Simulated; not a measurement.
# Br_Cl in ThCl4 (I4_1/amd), charge −1, part 2 of 2

Aim: the structure, spin and electronic states of Br_Cl in ThCl4 (I4_1/amd) with charge −1. The model is a cell of 80 host atoms with 1 Cl taken out and 1 Br put in.

Plane-wave PAW DFT, PBEsol; relaxation and single points of a defect supercell at fixed charge in a uniform background.

So far: The structure; Relaxation, PBEsol.

### Step 3. Single point

Level of this step: plane-wave PAW DFT, PBEsol; single point of a supercell at fixed charge in a uniform background; PAW set soft_1.

The energy is taken again at one point at (¼, ¼, ¼), on the same structure. This run also reports how far each state near the gap is spread, and the spin density at the nuclei.

The sampling is now one point at (¼, ¼, ¼).

Input file qm1_M1.semi/input.yaml:

```yaml
crystal:
  checkpoint: "../qm1_M1.relax.run"
  host: checkpoint
total_charge: -1
basis:
  ecutwfc: 420
  xc_grid: 2
hamiltonian:
  xc: pbesol
  pseudopotentials: { kind: paw, paw: { folder: soft_1 }, xc_functional: pbe }
kpoints:
  mp_grid: { grid: [1, 1, 1], shift: [0.25, 0.25, 0.25] }
magnetization:
  spin_polarized: true
  initial_magnetization: 1
  spin_locking: { lock_magnetization: hard }
scf:
  occupations: { method: fixed }
  max_iter: 100
output:
  forces: true
  charged_corrections:
    epsilon: [4.05, 4.05, 3.65]
    static_epsilon: [11.69, 11.69, 6.61]
    defect_position: [0.620686, 0.46344, 0.657247]
  eigenvalues: true
  eigenstates: { localisation: true }
  populations: true
  efg: {}
  write_density: true
  write_potential: true
  volumetric_format: npy
checkpoint:
  read: "../qm1_M1.relax.run"
  write: "../qm1_M1.semi.run"
  compress: false
  write_wavefunctions: false
  write_every: 100000
```

The run is started by

```bash
$ dft run input.yaml --threads 8 --pin off --max-ram 17899MiB --backend cpu --events-out ev --progress --plain --runs-dir out
```

Numbers of over 12 decimals in the logs are rounded to 6 here.

Output:

```text
[...]
crystal.checkpoint: the structure is that of <dir>, a `relax` run, at its step 5: its result, under pbesol at a charge of -1 e; 80 atoms read, 0 with a starting moment; crystal.structure_sha256 for this input is
Th: projections on atomic orbitals take those of the free atom [Xe 4f14 5d10] 5f0 6s2 6p6 6d2 7s2, of charge +0.00 (hamiltonian.pseudopotentials.projection_atoms); [...]
Th: output.efg is read without spin–orbit coupling, which moves field gradients at and beside such atoms by some per cent and up to a factor of two; PAW files take it under magnetization.noncollinear and magnetization.spin_orbit
[...]
Crystal: 80 atoms, lattice volume = 2140.224 Å³
Basis set: ecut = 420 eV, 41909 PW (Γ), exchange–correlation on 192×192×192 points (8 copies of the dense FFT grid, shifted against one another)
Bands: 401, of which v1, the nominal top of the filled ones, is band 321 counted from 1 (320 counted from 0)
Symmetry: 1 space group operations
[...]
k-points: 1
[...]
Stability of the state it starts from, as read at its close in the collinear treatment: not read negative (Ritz values of 1 − χ₀K, real part plus size of imaginary part, from 0.97 to 1.1, by its mixing steps under no symmetry); [...]
Starting moments: Σ|m| = 1 μB on 80 of 80 sites; this step starts from the density that it was given
[...]
iter 1 solved again at ethr=1.09e-5 eV; its pass at ethr=3.10e-3 eV (dr2=6.99e-2 eV) is discarded
[...]
SCF iter  54: F=-278718.599498 eV  HF=-278718.599498 eV  |F-HF|=2.74e-9  |Δ(HF+E_count)|=    0.00e0  Δρ=2.33e-7 (↑2.33e-7 ↓4.67e-8)  dr2=3.27e-9  dr2_m=2.62e-10  M=1.000 μB ∫|m|=1.116 μB  ethr=1.28e-12  ⟨swp⟩=7.5  Hψ=3879  notcnv=0
SCF 1 converged in 54 iterations: F = -278718.599498 eV  dr2 = 3.27e-9
[...]
SCF converged after 54 iterations
[...]
Magnetization: 1.0000 μB (321.0000 up, 320.0000 down)
Absolute magnetization: 1.1133 μB (∫|ρ↑−ρ↓|, with the PAW one-centre terms)
[...]
Per-site moments (μB) at R_I (Å): [(0.041450, 1.116989), (0.043443, 1.118822), (0.000445466, 1.115706), [... 77 left out ...]
Free energy (F): -278718.599498 eV
[...]
Internal energy: -278718.599498 eV  (E = F + TS)
E sigma→0 (E₀):  -278718.599498 eV
Fermi energy:    8.053192 (↑ 8.053192, ↓ 4.086119) eV
[...]
--- Forces (eV/Å), atoms counted from 1 ---
  atom   1  Th     0.01918595     0.00637456     0.00184549
  atom   2  Th    -0.00041380    -0.00879973     0.02077352
  [... 7 atoms left out ...]
  atom  10  Cl     0.00730605    -0.00110623     0.03242211
  [... 42 atoms left out ...]
  atom  53  Br    -0.00015336     0.00909424     0.01676225
  atom  54  Cl    -0.00396144    -0.00205308     0.01355106
  atom  55  Cl     0.01340305     0.00619281    -0.01652267
  [... 2 atoms left out ...]
  atom  58  Cl    -0.01296458     0.00187019    -0.01336362
  atom  59  Cl    -0.00007611    -0.02286524     0.00415171
  [... 11 atoms left out ...]
  atom  71  Th    -0.01656420     0.03944234    -0.01352482
  atom  72  Th     0.00210021     0.03089222    -0.03870107
  [... 3 atoms left out ...]
  atom  76  Cl    -0.00049159    -0.01364097    -0.00854132
  [... 3 atoms left out ...]
  atom  80  Cl     0.01473268    -0.00268913     0.01314641
  max |Σ_I F_I| component: 5.95e-6 eV/Å
--- PAW observables at the nuclei: V_zz in 10²¹ V/m², potentials from the cell's mean, atoms counted from 1 ---
  [... 18 lines on atoms farther from the defect left out ...]
  atom  10  Cl V_zz =    +5.491853   η = 0.2074   by run symmetry: allowed
            electrostatic potential = -1776.186998 V   contact ρ = 24198.490637 e/Å³   contact ρ_s (e/Å³): all electrons -0.005663, valence -0.006287
  [... 84 lines on atoms farther from the defect left out ...]
  atom  53  Br V_zz =   +10.071274   η = 0.3248   by run symmetry: allowed
[...]
atom  54  Cl V_zz =    +5.498276   η = 0.1895   by run symmetry: allowed
[...]
atom  55  Cl V_zz =    +5.523906   η = 0.1564   by run symmetry: allowed
[...]
atom  58  Cl V_zz =    +5.517955   η = 0.1585   by run symmetry: allowed
[...]
atom  59  Cl V_zz =    +5.529478   η = 0.1132   by run symmetry: allowed
[...]
atom  71  Th V_zz =   +16.638865   η = 0.0825   by run symmetry: allowed
[...]
atom  72  Th V_zz =   +15.382316   η = 0.0643   by run symmetry: allowed
[...]
atom  76  Cl V_zz =    +5.700970   η = 0.1475   by run symmetry: allowed
[...]
atom  80  Cl V_zz =    +5.506468   η = 0.1821   by run symmetry: allowed
[...]
F Makov-Payne    = n/a  (the rows are of the electrons' constant alone; dft place-levels tells what screens the charge)
[...]
--- Band table (eV) ---
[...]
--- Löwdin populations: 80 sites ---
  site symbol       q [e]    m [muB]
     0     Th     11.2839     0.0619
     1     Th     11.2828     0.0611
  [... 7 atoms left out ...]
     9     Cl      7.1629    -0.0016
  [... 42 atoms left out ...]
    52     Br      7.0782    -0.0013
    53     Cl      7.1611    -0.0009
    54     Cl      7.1599    -0.0010
  [... 2 atoms left out ...]
    57     Cl      7.1597    -0.0010
    58     Cl      7.1592    -0.0003
  [... 11 atoms left out ...]
    70     Th     11.3111     0.0617
    71     Th     11.3360     0.0671
  [... 3 atoms left out ...]
    75     Cl      7.1679    -0.0005
  [... 3 atoms left out ...]
    79     Cl      7.1614    -0.0007
  spilling = 0.003225 (of n_electrons = 641.000000)
```

Wall time 4 min (8 threads of Arm Neoverse V2, shared host); peak memory 7.7 GiB.

Under PBEsol at one point at (¼, ¼, ¼) the largest force component on this structure is 0.05 eV/Å.

States next to the filling edge at the first k-point, on the run's own zero (eigenstates.tsv). The participation number counts the atoms that a state is spread over, of 80; bands count from 0.

```
spin  band  energy (eV)  occupation  participation  largest share on  share
down   314        3.861        1.00           39.7              Br53   0.08
down   315        3.877        1.00           14.5              Br53   0.24
down   316        3.925        1.00           50.5              Cl27   0.04
down   317        3.947        1.00           42.4              Br53   0.06
down   318        3.970        1.00           18.0              Br53   0.20
down   319        4.086        1.00            6.6              Br53   0.34
down   320        8.081        0.00           15.4              Th41   0.15
down   321        8.085        0.00           19.4              Th41   0.11
down   322        8.087        0.00           21.9              Th21   0.08
down   323        8.089        0.00           16.2              Th42   0.15
down   324        8.094        0.00           21.1              Th11   0.11
  up   315        3.876        1.00           14.5              Br53   0.24
  up   316        3.925        1.00           50.5              Cl27   0.04
  up   317        3.946        1.00           42.8              Br53   0.06
  up   318        3.970        1.00           17.8              Br53   0.20
  up   319        4.084        1.00            6.6              Br53   0.34
  up   320        8.053        1.00           24.7              Th21   0.06
  up   321        8.056        0.00           19.6              Th12   0.11
  up   322        8.058        0.00           19.3              Th12   0.10
  up   323        8.059        0.00           18.9              Th41   0.11
  up   324        8.062        0.00           21.6              Th62   0.08
  up   325        8.065        0.00           18.8              Th11   0.13
```

Under PBEsol at one point at (¼, ¼, ¼), the highest filled state is spin up, spread over 25 of 80 atoms, and the lowest empty one, 0.00 eV above it, is spin up, spread over 20 of 80 atoms.

Valence electrons by atom (Löwdin), nearest atoms first, with the excess over far atoms of the same element, which can also hold differences between inequivalent host sites (the log counts sites from 0):

```
atom  distance from the centre (Å)  electrons  excess
Br53                          0.15      7.078       -
Th72                          2.79     11.336   0.052
Th71                          2.91     11.311   0.027
Cl76                          3.15      7.168   0.005
Cl59                          3.15      7.159  -0.003
Cl58                          3.52      7.160  -0.003
Cl55                          3.53      7.160  -0.003
Cl80                          3.63      7.161  -0.001
```

The largest moments in the atoms' spheres: Th51 0.05, Th21 0.05, Th62 0.04, Th52 0.04, Th72 0.04, Th61 0.04 μB.

Contact couplings A = (2/3) μ0 ge μB gN μN ρs / (2S h), for each element's most abundant magnetic isotope:

```
atom  isotope  distance from the centre (Å)  contact spin density (e/Å³)  A (MHz)
Th22    229Th                          5.82                         1.56     33.2
Th71    229Th                          2.91                        0.716     15.3
Th32    229Th                          6.22                        0.576     12.3
Th61    229Th                          7.29                        0.280      6.0
Th42    229Th                          8.86                       -0.213     -4.5
 Th2    229Th                          6.23                       -0.209     -4.5
 Th1    229Th                          5.16                       -0.206     -4.4
Th41    229Th                          8.54                        0.198      4.2
Th31    229Th                          5.17                        0.161      3.4
Th21    229Th                          7.32                        0.144      3.1
```

Spin density in the ac plane at fractional y = 0.463, through the centre, with atoms of Cl and Th and Br within 0.45 Å of it.

Ten even steps from '0' (-0.06 × 1e-2 e/Å³) to '9' (2.54 × 1e-2 e/Å³), each cell a mean:
```
1000000000000001364443000000000000012445
0000000000000000100000000000000000012200
0000000000000000000000000000000000000000
0000000000000000000000000000000000000000
0000000000000000000000000000000000000000
0000000000000000000000000000000000000000
0000000000000000000000000000000000000000
0000000000000000000000000000000000000000
0000000000000000000000000000000000000000
0000000000000000000111000000000000000000
2100000000000000002641000000000000000012
5100000000000000124951100000000000000036
2100000000000001496422100000000000012234
0000000000000000112100000000000000000021
0000000000000000000000000000000000000000
0000000000000000000000000000000000000000
0000000000000000000000000000000000000000
0000000000000000000000000000000000000000
0000000000000000000000000000000000000000
0000000000000000000000000000000100000000
0000000000000000000000000000000000000000
0000000000000000000000000000000000000000
4200000000000000001320000000000000000002
4000000000000000123756200000000000000014
```
Columns run along a (14.1 Å), rows up along c (14.1 Å). Atoms in or near the plane, at fractional coordinates: Cl at (0.12, 0.16), Cl at (0.34, 0.09), Cl at (0.30, 0.34), Cl at (0.12, 0.66), Cl at (0.33, 0.59), Cl at (0.31, 0.84), Th at (0.00, 0.00), Th at (0.00, 0.50), Cl at (0.62, 0.16), Cl at (0.84, 0.09), Cl at (0.81, 0.34), Br at (0.61, 0.66), Cl at (0.84, 0.60), Cl at (0.81, 0.85) and more.

Valence density in the ac plane at fractional y = 0.463, through the centre, with atoms of Cl and Th and Br within 0.45 Å of it. It is the smooth field of the valence electrons, not physical close to the nuclei.

Values in e/Å³, 13 rows by 16 columns, each cell a mean:
```
0.9 0.2 0.1 0.0 0.1 0.2 0.6 1.4 0.9 0.3 0.1 0.0 0.1 0.2 0.6 1.3
0.3 0.5 0.1 0.1 0.9 1.2 0.4 0.2 0.3 0.5 0.2 0.1 0.9 1.3 0.4 0.2
0.1 0.1 0.1 0.2 1.1 0.9 0.1 0.0 0.1 0.1 0.1 0.2 1.1 0.9 0.1 0.0
0.0 0.4 0.8 0.2 0.1 0.1 0.1 0.0 0.1 0.5 0.7 0.2 0.1 0.1 0.1 0.0
0.2 1.3 1.2 0.3 0.2 1.0 0.8 0.1 0.3 0.9 0.8 0.2 0.2 1.0 1.0 0.2
0.5 0.5 0.2 0.1 0.4 1.3 0.7 0.4 0.5 0.4 0.2 0.0 0.3 1.1 0.8 0.4
1.2 0.2 0.0 0.0 0.1 0.2 0.5 1.4 1.2 0.2 0.0 0.0 0.0 0.1 0.5 1.4
0.5 0.4 0.2 0.0 0.3 0.6 0.5 0.9 0.5 0.4 0.1 0.0 0.4 0.7 0.5 0.8
0.2 0.3 0.1 0.2 1.3 1.3 0.3 0.1 0.2 0.3 0.1 0.2 1.3 1.3 0.2 0.1
0.0 0.1 0.2 0.2 0.6 0.3 0.0 0.0 0.0 0.1 0.2 0.2 0.5 0.3 0.0 0.0
0.1 1.0 1.2 0.3 0.1 0.4 0.4 0.1 0.1 1.0 1.3 0.3 0.1 0.4 0.4 0.1
0.3 1.1 0.8 0.1 0.3 1.5 1.2 0.2 0.3 1.1 0.8 0.1 0.3 1.5 1.1 0.2
1.0 0.2 0.1 0.0 0.2 0.5 0.4 1.0 1.0 0.2 0.1 0.0 0.2 0.5 0.4 1.0
```
Columns run along a (14.1 Å), rows up along c (14.1 Å). Atoms in or near the plane, at fractional coordinates: Cl at (0.12, 0.16), Cl at (0.34, 0.09), Cl at (0.30, 0.34), Cl at (0.12, 0.66), Cl at (0.33, 0.59), Cl at (0.31, 0.84), Th at (0.00, 0.00), Th at (0.00, 0.50), Cl at (0.62, 0.16), Cl at (0.84, 0.09), Cl at (0.81, 0.34), Br at (0.61, 0.66), Cl at (0.84, 0.60), Cl at (0.81, 0.85) and more.

Electrostatic potential energy in the ac plane at fractional y = 0.463, through the centre, with atoms of Cl and Th and Br within 0.45 Å of it. With pseudopotentials it is smooth inside the atoms' cores, unlike the true potential.

Values in eV, 13 rows by 16 columns, each cell a mean:
```
-24   4  10  11  11   7 -10 -44 -24   4  10  11  11   7 -10 -43
  5   4  10  10 -13 -21   2   1   5   4   9  10 -13 -22   3   1
 10  10  11   8 -17 -10   9  10  11  10  11   8 -16 -10   9  10
 11   3  -5   8   8   8  10  11  11  -4 -13   7   8   8  10  11
  7 -26 -25   7   6 -12  -5  10   6 -37 -31   6   7 -13 -11   9
 -7   0   7  10   4 -21  -5  -3  -4   1   7  10   7 -16  -6  -4
-36   3  10  11  11   8  -9 -46 -34   4  10  11  11   8  -8 -46
 -5   4   9  11   5  -2  -6 -24  -6   4  10  11   4  -4  -4 -21
  8   7  11   8 -27 -25   6   8   8   7  11   8 -27 -25   7   8
 11  11   9   9  -1   5  10  11  11  11   9   9   1   6  10  11
 10 -15 -24   6   8   4   4  11  10 -15 -24   6   7   4   4  11
  4 -15  -7   9   5 -27 -15   6   4 -15  -7   9   5 -27 -15   6
-27   2  10  11   9   1  -1 -28 -27   3  10  11   9   1  -1 -28
```
Columns run along a (14.1 Å; values clipped at the 3rd and 97th percentile), rows up along c (14.1 Å). Atoms in or near the plane, at fractional coordinates: Cl at (0.12, 0.16), Cl at (0.34, 0.09), Cl at (0.30, 0.34), Cl at (0.12, 0.66), Cl at (0.33, 0.59), Cl at (0.31, 0.84), Th at (0.00, 0.00), Th at (0.00, 0.50), Cl at (0.62, 0.16), Cl at (0.84, 0.09), Cl at (0.81, 0.34), Br at (0.61, 0.66), Cl at (0.84, 0.60), Cl at (0.81, 0.85) and more.

From the caveats of place-levels on the PBEsol run of this state at one point at (¼, ¼, ¼), each cut to its opening words:

- charge −1 (1 μB): how wide its charge is, is not read beside other atoms or cores, and a band state would take no correction
- charge −1 (1 μB): a band-filling correction moves a carrier to the host's band edge, which changes its energy by -0.151 eV
- charge −1 (1 μB): its displacements don't fall off away from the defect: farther atoms stand 0.019 Å off the host's places

### Step 4. Results

| Property | Result |
| --- | --- |
| charge | −1 |
| total moment | 1.00 μB, locked in the input |
| energy gained in the first finished relaxation of this state as set up | 0.65 eV, from the randomly displaced start |
| largest displacement from the ideal sites | 0.15 Å |
| neighbours of Br53 | Th 2.84, Th 3.02, Cl 3.14, Cl 3.29, Cl 3.40, Cl 3.40 Å |
| move of Br53 off its site | 0.15 Å |
| highest filled state at the first k-point | spin up, spread over 25 of 80 atoms |
| lowest empty state at the first k-point | 0.00 eV above it, spin up, spread over 20 of 80 atoms |
| largest moment in an atom's sphere | 0.05 μB on Th51, 7.3 Å from the centre; 4 others come within a tenth of that |

What this shows: At charge −1 the cell relaxes by 0.65 eV from its start (a figure that depends in part on that start) in its first finished relaxation; after the last one (PBEsol) atoms stand up to 0.15 Å from the ideal sites; at the first k-point the highest filled state is spread over 25 of 80 atoms and the lowest empty one lies 0.00 eV above it. place-levels (PBEsol) holds charge −1 at 1 μB, and puts (0/−1) at 3.73 eV (with band filling) above the valence top, with a gap of 3.73 eV. The energy fell by 0.650 eV from the randomly displaced start; against the sites as typed, Br53 ends farthest off, by 0.15 Å, once the mean shift is taken out. Under PBEsol at one point at (¼, ¼, ¼), the place-levels run that reads this state adds a band-filling term of -0.15 eV, which it does where it finds carriers beyond a band edge of the host. Under PBEsol the spin or a carrier reads as spread out; as far as it is, those hyperfine couplings shrink as the cell grows and aren't those of a centre alone. What this leaves open: one k-point off the zone centre stands for the whole zone; PBEsol makes the gap too small and tends to spread out bound carriers; spin–orbit coupling, which can matter with heavy atoms, is left out.

[Logs are printed without paths, hosts, clocks, repeated set-up lines and the standing remarks that a program may print on its own settings, such as how far it seeks lower states.]

[Hosts, paths, dates, database ids (printed as entryN), source tags and the programs' standing remarks are cut or masked in the printed files.]

[A defect's name tells the site on which it was built; relaxed atoms can leave that site.]

[For some hosts the program warned that the k-mesh of the response run may be too coarse for force constants and the static dielectric constant; such warnings are not shown here.]
